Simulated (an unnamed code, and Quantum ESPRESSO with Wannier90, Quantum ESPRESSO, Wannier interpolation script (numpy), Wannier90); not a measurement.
# Do two codes agree on the Hall response of HgPd?

The same cell of HgPd goes through two programs. Which numbers are robust?

Program: unnamed code, and Quantum ESPRESSO with Wannier90. Level of theory: PBE, plane waves, spinors with spin–orbit coupling; Wannier interpolation. Results are calculated unless marked as measured.

In doubt: a PseudoDojo file used here is known to give poor structures and forces (steps 5, 6, 7, 8), which bears on pressures, cells, forces and phonons.

## (1) Starting point

The structure is tetragonal, space group P4/mmm (No. 123). Conventional cell: a = 3.026 Å, b = 3.026 Å, c = 3.702 Å, α = 90.00°, β = 90.00°, γ = 90.00°. Nearest to Hg lie 8 Pd at 2.83 Å and 4 Hg at 3.03 Å. Nearest to Pd lie 8 Hg at 2.83 Å and 4 Pd at 3.03 Å. Farther neighbours are not listed.

The cell is taken from the Crystallography Open Database. 

## (2) SCF on spinors, the unnamed code

Without spin–orbit coupling the spin Hall conductivity of a non-magnetic crystal vanishes, so the run uses two-component states. It also sets the energy scale for the windows of the Wannier step. A path through the zone is solved too, as a test for the model.

The input, input.yaml:

```yaml
crystal:
  lattice:
    - [3.026, 0.0, 0.0]
    - [0.0, 3.026, 0.0]
    - [0.0, 0.0, 3.702]
  atoms:
    - { symbol: Hg, position: [0.0, 0.0, 0.0] }
    - { symbol: Pd, position: [0.5, 0.5, 0.5] }
kpoints:
  mp_grid: { grid: [7, 7, 6] }
  band_path:
    path:
      - [0.0, 0.0, 0.0]
      - [0.0, 0.5, 0.0]
      - [0.5, 0.5, 0.0]
      - [0.0, 0.0, 0.0]
      - [0.0, 0.0, 0.5]
      - [0.0, 0.5, 0.5]
    npoints: 15
scf:
  occupations: { method: fermi_dirac, width: 0.05 }
  n_extra_bands: 16
  max_iter: 120
hamiltonian:
  xc: pbe
  pseudopotentials: { kind: nc_fr }
magnetization:
  noncollinear: true
  spin_orbit: true
basis:
  ecutwfc: 890.0
output:
  write_bands: true
  eigenvalues: true
checkpoint:
  write: ck
```

Launch:

```bash
$ dft run input.yaml --threads 2 --pin off --max-ram 6144MiB --backend cpu --events-out ev --progress --plain --runs-dir out
```

Numbers of over 12 decimals in the logs are rounded to 6 here.

The program printed:

```text
Warning: basis.ecutwfc = 890 eV is below the records' recommended 1115.666836 eV, and the density's cutoff is lower with it unless basis.ecutrho_ratio is high enough to keep the records' density cutoff: compare with a run at a higher cutoff
scf.n_extra_bands = 16 over 38 filled bands (N_el = 38.0): the run solves 54 bands
Engine: dft, x86_64-unknown-linux-gnu
Pseudopotentials: kind: nc_fr
[...]
k-point 0: bands = [... 34 lower, 18.2081, 18.2081, 18.5491, 18.5491, 22.2418, 22.2418, 27.3651, 27.3651, ... 12 higher]
  k-point 1: bands = [... 34 lower, 18.0539, 18.0539, 18.4174, 18.4174, 20.5500, 20.5500, 27.9296, 27.9296, ... 12 higher]
  k-point 2: bands = [... 34 lower, 17.6659, 17.6659, 18.2665, 18.2665, 18.4990, 18.4990, 29.7656, 29.7656, ... 12 higher]
  k-point 39: bands = [... 34 lower, 18.7251, 18.7251, 21.3343, 21.3343, 24.0882, 24.0882, 24.5312, 24.5312, ... 12 higher]
[key lines of the parts left out:]
SCF converged after 8 iterations
Magnetization: |M| = 0.0000 μB,  M = (+0.0000, +0.0000, +0.0000) μB
Free energy (F): -8227.390197 eV
Fermi energy:    19.918433 eV
```

It took 17 s on 2 threads of Intel Xeon 6975P-C (Granite Rapids), shared host; peak memory 0.68 GiB; 33 s of CPU time.

Numbers from this step:

| Item | Value |
| --- | --- |
| Fermi energy | 19.92 eV |

The run, held to time reversal, converged; its Fermi energy lies at 19.92 eV on this program's zero.

The cutoff lies under the one recommended for these potentials, to save time; total energies need not be converged at it.

## (3) Wannier functions

The dense sums are done on a tight-binding model made from this coarse mesh. The frozen window covers the Fermi energy, where the model has to be best; the outer window reaches high to give the trial orbitals states to project on.

Trial orbitals: Hg 6s, Hg 6p, Hg 5d, Pd 5s, Pd 5p and Pd 4d (36 spinor functions). The windows are counted from the Fermi energy of the run before: outer to 37.7 eV above it, frozen to 3.0 eV.

input.yaml, the sections that differ from step 2:

```yaml
kpoints:
  mp_grid: { grid: [7, 7, 6] }
checkpoint:
  read: ck
  post_process_only: true
output:
  wannier:
    kmesh: [5, 5, 4]
    projections:
      - { species: Hg, l: s, shell: 6 }
      - { species: Hg, l: p, shell: 6 }
      - { species: Hg, l: d, shell: 5 }
      - { species: Pd, l: s, shell: 5 }
      - { species: Pd, l: p, shell: 5 }
      - { species: Pd, l: d, shell: 4 }
    seedname: w
    disentanglement: { window: [9.91, 57.62], frozen_window: [9.91, 22.92] }
# crystal, scf, hamiltonian, magnetization, basis: as in step 2
```

The program printed:

```text
[...]
Hg: the file doesn't list 6p, so it is added from the neutral free atom
Pd: the file doesn't list 5s, so it is added from the neutral free atom
Pd: the file doesn't list 5p, so it is added from the neutral free atom
[...]
Crystal: 2 atoms, lattice volume = 33.898 Å³
Basis set: ecut = 890 eV, 2067 PW (Γ)
Bands: 54, of which v1, the nominal top of the filled ones, is band 38 counted from 1 (37 counted from 0)
[...]
--- Band table (eV; the first three rows and the last of 40) ---
  k-point 0: bands = [... 34 lower, 18.2081, 18.2081, 18.5491, 18.5491, 22.2418, 22.2418, 27.3651, 27.3651, ... 12 higher]
  k-point 1: bands = [... 34 lower, 18.0539, 18.0539, 18.4174, 18.4174, 20.5500, 20.5500, 27.9296, 27.9296, ... 12 higher]
  k-point 2: bands = [... 34 lower, 17.6659, 17.6659, 18.2665, 18.2665, 18.4990, 18.4990, 29.7656, 29.7656, ... 12 higher]
  k-point 39: bands = [... 34 lower, 18.7251, 18.7251, 21.3343, 21.3343, 24.0882, 24.0882, 24.5312, 24.5312, ... 12 higher]
[key lines of the parts left out:]
Magnetization: |M| = 0.0000 μB,  M = (+0.0000, +0.0000, +0.0000) μB
Free energy (F): -8227.390197 eV
Fermi energy:    19.918433 eV
```

It took 53 s on 2 threads; peak memory 1.3 GiB; 1.7 min of CPU time.

The run warns that some states missed the solver's threshold; the test on the path below shows whether that reached the model.

The run wrote the overlaps, projections and energies for the next step.

## (4) Sums over the zone

The spin Berry curvature peaks sharply where spin–orbit coupling splits states near the Fermi energy, so the sum is repeated on finer meshes, and a temperature smooths the occupation step.

A script picks the subspace from the projections, lowers the spread by a short descent, and takes spin and orbital operators from the orthonormalised projections. Pairs of states closer than 0.02 eV are damped in the spin and orbital sums (the key broadening serves the optics alone). Meshes are rounded to multiples of the Wannier mesh, and the results are averaged over the point group, which imposes its zeros and equalities. The tops of the windows are set anew from the energies on the Wannier mesh. 

The input, berry.in:

```
seed = w
model = projections
fermi_energy = 19.91843
temperature = 300
threads = 2
electrons = 22
meshes = 20 20 16  45 45 36  70 70 56
reduce_mesh = true
outer_window = 9.91 56.82
frozen_window = 9.91 22.92
subspace_iterations = 15
spread_steps = 150
start = atomic
broadening = 0.05
bands_file = bands.tsv
path = 0 0 0  0 0.5 0  0.5 0.5 0  0 0 0  0 0 0.5  0 0.5 0.5
check_window = 1.5
```

Launch:

```bash
$ python berry.py berry.in
```

The program printed:

```text
Wannier interpolation of Berry-phase quantities

 bands 88, functions 36, k-points 100 (5 5 4), neighbours 6
 states in the outer window: 64 to 70; frozen: 22 to 26
 subspace: Omega_I = 27.2348 A^2 after 15 iterations; least singular value of the projections 5.92e-02; spread descent 48 steps; share on the trial orbitals 0.9891
 total spread 44.0695 A^2
   n      centre (A)                     spread (A^2)
   1    0.0000    0.0000    0.0000     1.2811
   2    0.0000    0.0000    0.0000     1.2811
   3    0.0000    0.0000    0.0000     1.9312
   4    0.0000    0.0000    0.0000     1.9312
   5    0.0000    0.0000    0.0000     1.8495
   6    0.0000    0.0000    0.0000     1.8495
[...]
sums are averaged over 32 operations of the point group (16 with time reversal)
 Fermi level of the model for 22 electrons at 300 K: 19.7719 eV (-147 meV from the typed one)

 bands on the path within 1.5 eV of the Fermi level: miss against the run's own, r.m.s. 24.4 meV, largest 107 meV (320 levels)
 model ready after 13 s

 anomalous Hall conductivity at the Fermi level (S/cm)
   mesh            T = 0: yz          zx          xy    |  T: yz          zx          xy       seconds   points summed
   20   20   16          0.0         0.0         0.0  |         0.0         0.0         0.0       7.6      6400
   45   45   36          0.0         0.0         0.0  |         0.0         0.0         0.0       8.9      7500
   70   70   56          0.0         0.0         0.0  |         0.0         0.0         0.0      34.4     28800
 mesh 20 20 16: spin Hall z:xy x:yz y:zx     365.4     276.4     281.4; orbital    -545.8    -682.1      62.4; Nernst   0.000   0.000   0.000
 mesh 45 45 36: spin Hall z:xy x:yz y:zx     365.1     263.1     265.7; orbital    -546.7    -685.8      59.5; Nernst   0.000   0.000   0.000
 mesh 70 70 56: spin Hall z:xy x:yz y:zx     364.3     263.5     266.5; orbital    -548.4    -685.1      58.7; Nernst   0.000   0.000   0.000
 largest part removed by the averaging on the shifted mesh 20 20 16 (noise of model and mesh): ahc 0, shc 19, ohc 25

 at the Fermi level, T = 300 K: states below 22.000, density of states 0.504 /eV a cell
[...]
plasma energies xx yy zz (eV):    5.788    5.788    7.869
[...]
spin Hall conductivity ((hbar/e) S/cm); rows current, columns field
   x         0.0        0.0        0.0
             0.0        0.0      263.5
             0.0     -266.5        0.0
   y         0.0        0.0     -263.5
             0.0        0.0        0.0
           266.5        0.0        0.0
   z         0.0      364.3        0.0
          -364.3        0.0        0.0
             0.0        0.0        0.0
 orbital (atom-centred) Hall conductivity ((hbar/e) S/cm); rows current, columns field
   x         0.0        0.0        0.0
             0.0        0.0     -685.1
             0.0      -58.7        0.0
   y         0.0        0.0      685.1
             0.0        0.0        0.0
            58.7        0.0        0.0
   z         0.0     -548.4        0.0
           548.4        0.0        0.0
             0.0        0.0        0.0
[...]
done after 64 s
```

Elapsed: 65 s, on 2 threads; peak memory 0.43 GiB.

Counting electrons on the dense mesh moves the Fermi energy by -147 meV from the typed one; the mesh and smearing of the self-consistent run and the miss of the model all enter. All sums of the script use the moved value.

The model follows the run's bands within 1.5 eV of the Fermi energy to 24 meV r.m.s. and 107 meV at worst, inside the 50 and 400 meV that were set as limits.

On the meshes from coarse to fine the spin Hall component z:xy at 300 K reads 365, 365 and 364 (hbar/e) S/cm. The last step changes it by under 1 %, so at the Fermi energy the sum has settled for this model.

T = 300 K, mesh [70, 70, 56]. The spin Hall conductivity by shift of the Fermi energy, zero at the neutral filling; values in (hbar/e) S/cm:

```csv
shift of the Fermi energy (eV),z:xy,x:yz,y:zx
-1.50,542,1095,1160
-1.35,433,734,814
-1.20,308,549,608
-1.05,252,468,520
-0.95,231,436,487
-0.80,214,404,452
-0.65,224,366,404
-0.50,253,334,361
-0.35,298,311,327
-0.20,329,289,299
-0.05,356,270,274
0.00,364,264,266
0.05,373,258,259
0.20,395,239,236
0.35,374,219,215
0.50,325,200,196
0.65,290,182,179
0.80,263,165,162
0.95,243,148,146
1.05,233,138,137
1.20,220,123,122
1.35,213,107,107
1.50,215,91.8,93.7
```

## (5) The state with spin–orbit coupling, Quantum ESPRESSO

The second program starts from the same cell.

The input, scf.in:

```
&control
  calculation = 'scf', prefix = 'w', outdir = './tmp', pseudo_dir = './pseudo'
/
&system
  ibrav = 0, nat = 2, ntyp = 2
  ecutwfc = 70
  occupations = 'smearing', smearing = 'fd', degauss = 0.003675
  nbnd = 55
  noncolin = .true., lspinorb = .true.
/
&electrons
  conv_thr = 1e-09, mixing_beta = 0.4, mixing_mode = 'plain', electron_maxstep = 100
/
CELL_PARAMETERS angstrom
 3.02600000 0.00000000 0.00000000
 0.00000000 3.02600000 0.00000000
 0.00000000 0.00000000 3.70200000
ATOMIC_SPECIES
 Hg 1.0 Hg.upf
 Pd 1.0 Pd.upf
ATOMIC_POSITIONS crystal
 Hg 0.00000000 0.00000000 0.00000000
 Pd 0.50000000 0.50000000 0.50000000
K_POINTS automatic
 7 7 6 0 0 0
```

Launch:

```bash
$ OMP_NUM_THREADS=1 mpirun -n 2 pw.x -nk 2 -in scf.in > scf.out
```

The program printed:

```text
[excerpt: banner, timings and solver notes left out]
Program PWSCF v.7.5 starts
     bravais-lattice index     =            0
     lattice parameter (alat)  =       5.7183  a.u.
     unit-cell volume          =     228.7551 (a.u.)^3
     number of atoms/cell      =            2
     number of atomic types    =            2
     number of electrons       =        38.00
     number of Kohn-Sham states=           55
[...]
Called by electrons:
     Called by c_bands:
     Called by *egterg:
     Called by h_psi:
     General routines
     Parallel routines
=------------------------------------------------------------------------------=
   JOB DONE.
=------------------------------------------------------------------------------=
=------------------------------------------------------------------------------=
   JOB DONE.
=------------------------------------------------------------------------------=
[key lines of the parts left out:]
!    total energy              =    -604.70720457 Ry
the Fermi energy is    19.9175 ev
convergence has been achieved in  10 iterations
```

Numbers from this step:

```
Fermi energy : 19.92 eV
```

The run, held to time reversal, converged; its Fermi energy lies at 19.92 eV on this program's zero.

## (6) Non-self-consistent run

This interface needs every point of a uniform mesh, without symmetry, and many empty states for the outer window.

The input, nscf.in:

```
&control
  calculation = 'nscf', prefix = 'w', outdir = './tmp', pseudo_dir = './pseudo', verbosity = 'low'
/
&system
  ibrav = 0, nat = 2, ntyp = 2
  ecutwfc = 70
  occupations = 'smearing', smearing = 'fd', degauss = 0.003675
  nbnd = 90
  noncolin = .true., lspinorb = .true.
  nosym = .true., noinv = .true.
/
&electrons
  conv_thr = 1e-09, mixing_beta = 0.4, mixing_mode = 'plain', electron_maxstep = 100, diago_full_acc = .true.
/
CELL_PARAMETERS angstrom
 3.02600000 0.00000000 0.00000000
 0.00000000 3.02600000 0.00000000
 0.00000000 0.00000000 3.70200000
ATOMIC_SPECIES
 Hg 1.0 Hg.upf
 Pd 1.0 Pd.upf
ATOMIC_POSITIONS crystal
 Hg 0.00000000 0.00000000 0.00000000
 Pd 0.50000000 0.50000000 0.50000000
K_POINTS crystal
100
 0.0000000000 0.0000000000 0.0000000000 0.01000000
 0.0000000000 0.0000000000 0.2500000000 0.01000000
 0.0000000000 0.0000000000 0.5000000000 0.01000000
 ... (the rest of the uniform mesh)
```

Launch:

```bash
$ OMP_NUM_THREADS=1 mpirun -n 2 pw.x -nk 2 -in nscf.in > nscf.out
```

The program printed:

```text
[excerpt: banner, timings and solver notes left out]
[banner, memory and clock lines left out]
     bravais-lattice index     =            0
     lattice parameter (alat)  =       5.7183  a.u.
     unit-cell volume          =     228.7551 (a.u.)^3
     number of atoms/cell      =            2
     number of atomic types    =            2
     number of electrons       =        38.00
     number of Kohn-Sham states=           90
     kinetic-energy cutoff     =      70.0000  Ry
     charge density cutoff     =     280.0000  Ry
[...]
Dense  grid:    18057 G-vectors     FFT dimensions: (  32,  32,  40)
     The potential is recalculated from file :
     ./tmp/w.save/charge-density
     Starting wfcs are   38 randomized atomic wfcs +   52 random wfcs
     Band Structure Calculation
     End of band structure calculation
     Number of k-points >= 100: set verbosity='high' to print the bands.
     the Fermi energy is    20.0826 ev
     (compare with:    19.9175 eV, computed in scf)
     XML data file, pseudopotentials, collected wavefunctions
```

## (7) The interface to Wannier90

Overlaps between neighbouring points give spreads and the position operator; the spin matrices serve the spin current.

The input, pw2wan.in:

```
&inputpp
  outdir = './tmp', prefix = 'w', seedname = 'w'
  write_mmn = .true., write_amn = .true., write_spn = .true., spn_formatted = .true.
/
```

Launch:

```bash
$ OMP_NUM_THREADS=1 mpirun -n 2 pw2wannier90.x -in pw2wan.in > pw2wannier90.out
```

The program printed:

```text
[excerpt: banner, timings and solver notes left out]
[banner, memory and clock lines left out]
     Reading nscf_save data
     ./tmp/w.save/
     IMPORTANT: XC functional enforced from input :
     Exchange-correlation= PBE
                           (   1   4   3   4   0   0   0)
     Any further DFT definition will be discarded
     Please, verify this is what you really want
     Reading collected, re-writing distributed wavefunctions
      Spin CASE ( non-collinear )
  Wannier mode is: standalone
  -----------------
  *** Reading nnkp
  -----------------
[...]
0.000000    0.000000    0.000000  1  1  1    1.000000
[... cut ...]
  *** Compute  A projections
  Number of local k points =      100
  AMN calculated
  ---------------
  *** Compute  M
  ---------------
  Number of local k points =      100
  MMN calculated
  ------------------
  *** Compute  Spin
  ------------------
  Number of local k points =      100
  SPIN calculated
  *** Orbital terms are not computed
  *** SHC terms are not computed
  ----------------
  *** Write bands
  ----------------
  *** Plot info is not printed
  *** Parity info is not printed
  ------------
  *** Stop pp
  ------------
     Internal routines:
     Internal routines:
```

## (8) Wannier90

The subspace is chosen for smoothness across the zone with the frozen states kept; with no localisation steps the functions are the projections of the trial orbitals on that subspace.

The input, w.win:

```
num_wann = 36
num_bands = 74
exclude_bands = 1-16
dis_win_max = 57.63
dis_froz_max = 22.92
dis_num_iter = 100
dis_conv_tol = 1e-7
dis_mix_ratio = 0.8
num_iter = 0
conv_tol = 1e-6
conv_window = 4
num_print_cycles = 50
guiding_centres = true
spinors = true
spn_formatted = true
write_u_matrices = true
begin projections
f=0.000000,0.000000,0.000000:s;p;d
f=0.500000,0.500000,0.500000:s;p;d
end projections
begin unit_cell_cart
ang
 3.02600000 0.00000000 0.00000000
 0.00000000 3.02600000 0.00000000
 0.00000000 0.00000000 3.70200000
end unit_cell_cart
begin atoms_frac
Hg 0.00000000 0.00000000 0.00000000
Pd 0.50000000 0.50000000 0.50000000
end atoms_frac
mp_grid = 5 5 4
begin kpoints
 0.0000000000 0.0000000000 0.0000000000
 0.0000000000 0.0000000000 0.2500000000
 0.0000000000 0.0000000000 0.5000000000
 ... (the rest of the uniform mesh)
end kpoints
```

Launch:

```bash
$ OMP_NUM_THREADS=1 mpirun -n 2 wannier90.x w > wannier90.out
```

The program printed:

```text
[excerpt: banners, tables of k-points and intermediate centres left out]
                                    SYSTEM
                                    ------
                              Lattice Vectors (Ang)
                    a_1     3.026000   0.000000   0.000000
                    a_2     0.000000   3.026000   0.000000
                    a_3     0.000000   0.000000   3.702000
                   Unit Cell Volume:      33.89801  (Ang^3)
                        Reciprocal-Space Vectors (Ang^-1)
                    b_1     2.076400   0.000000   0.000000
[...]
 All done: wannier90 exiting
```

Read from the output:

* gauge-invariant spread: 26.82 Å²
* diagonal spread: 3.12e-4 Å²
* off-diagonal spread: 19.52 Å²
* total spread: 46.34 Å²

Interpolated by postw90 (geninterp) along a path through the zone, the model misses the run's bands near the Fermi energy by 36 meV r.m.s. (83 meV at most).

[end of part 1 of 2]

[Logs and program files are shortened in this print: banners, set-up blocks, solver, clock and traceback lines can be left out without a mark of their own.]

[Logs are printed without paths, hosts, clocks, repeated set-up lines and the standing remarks that a program may print on its own settings, such as how far it seeks lower states.]

[Hosts, paths, dates, database ids (printed as entryN), source tags and the programs' standing remarks are cut or masked in the printed files.]

[Where a cell is said to come from a database of computed structures, the database is the Materials Project.]

[Lattice constants of own cells that a recipe calls measured were typed without a cited source.]
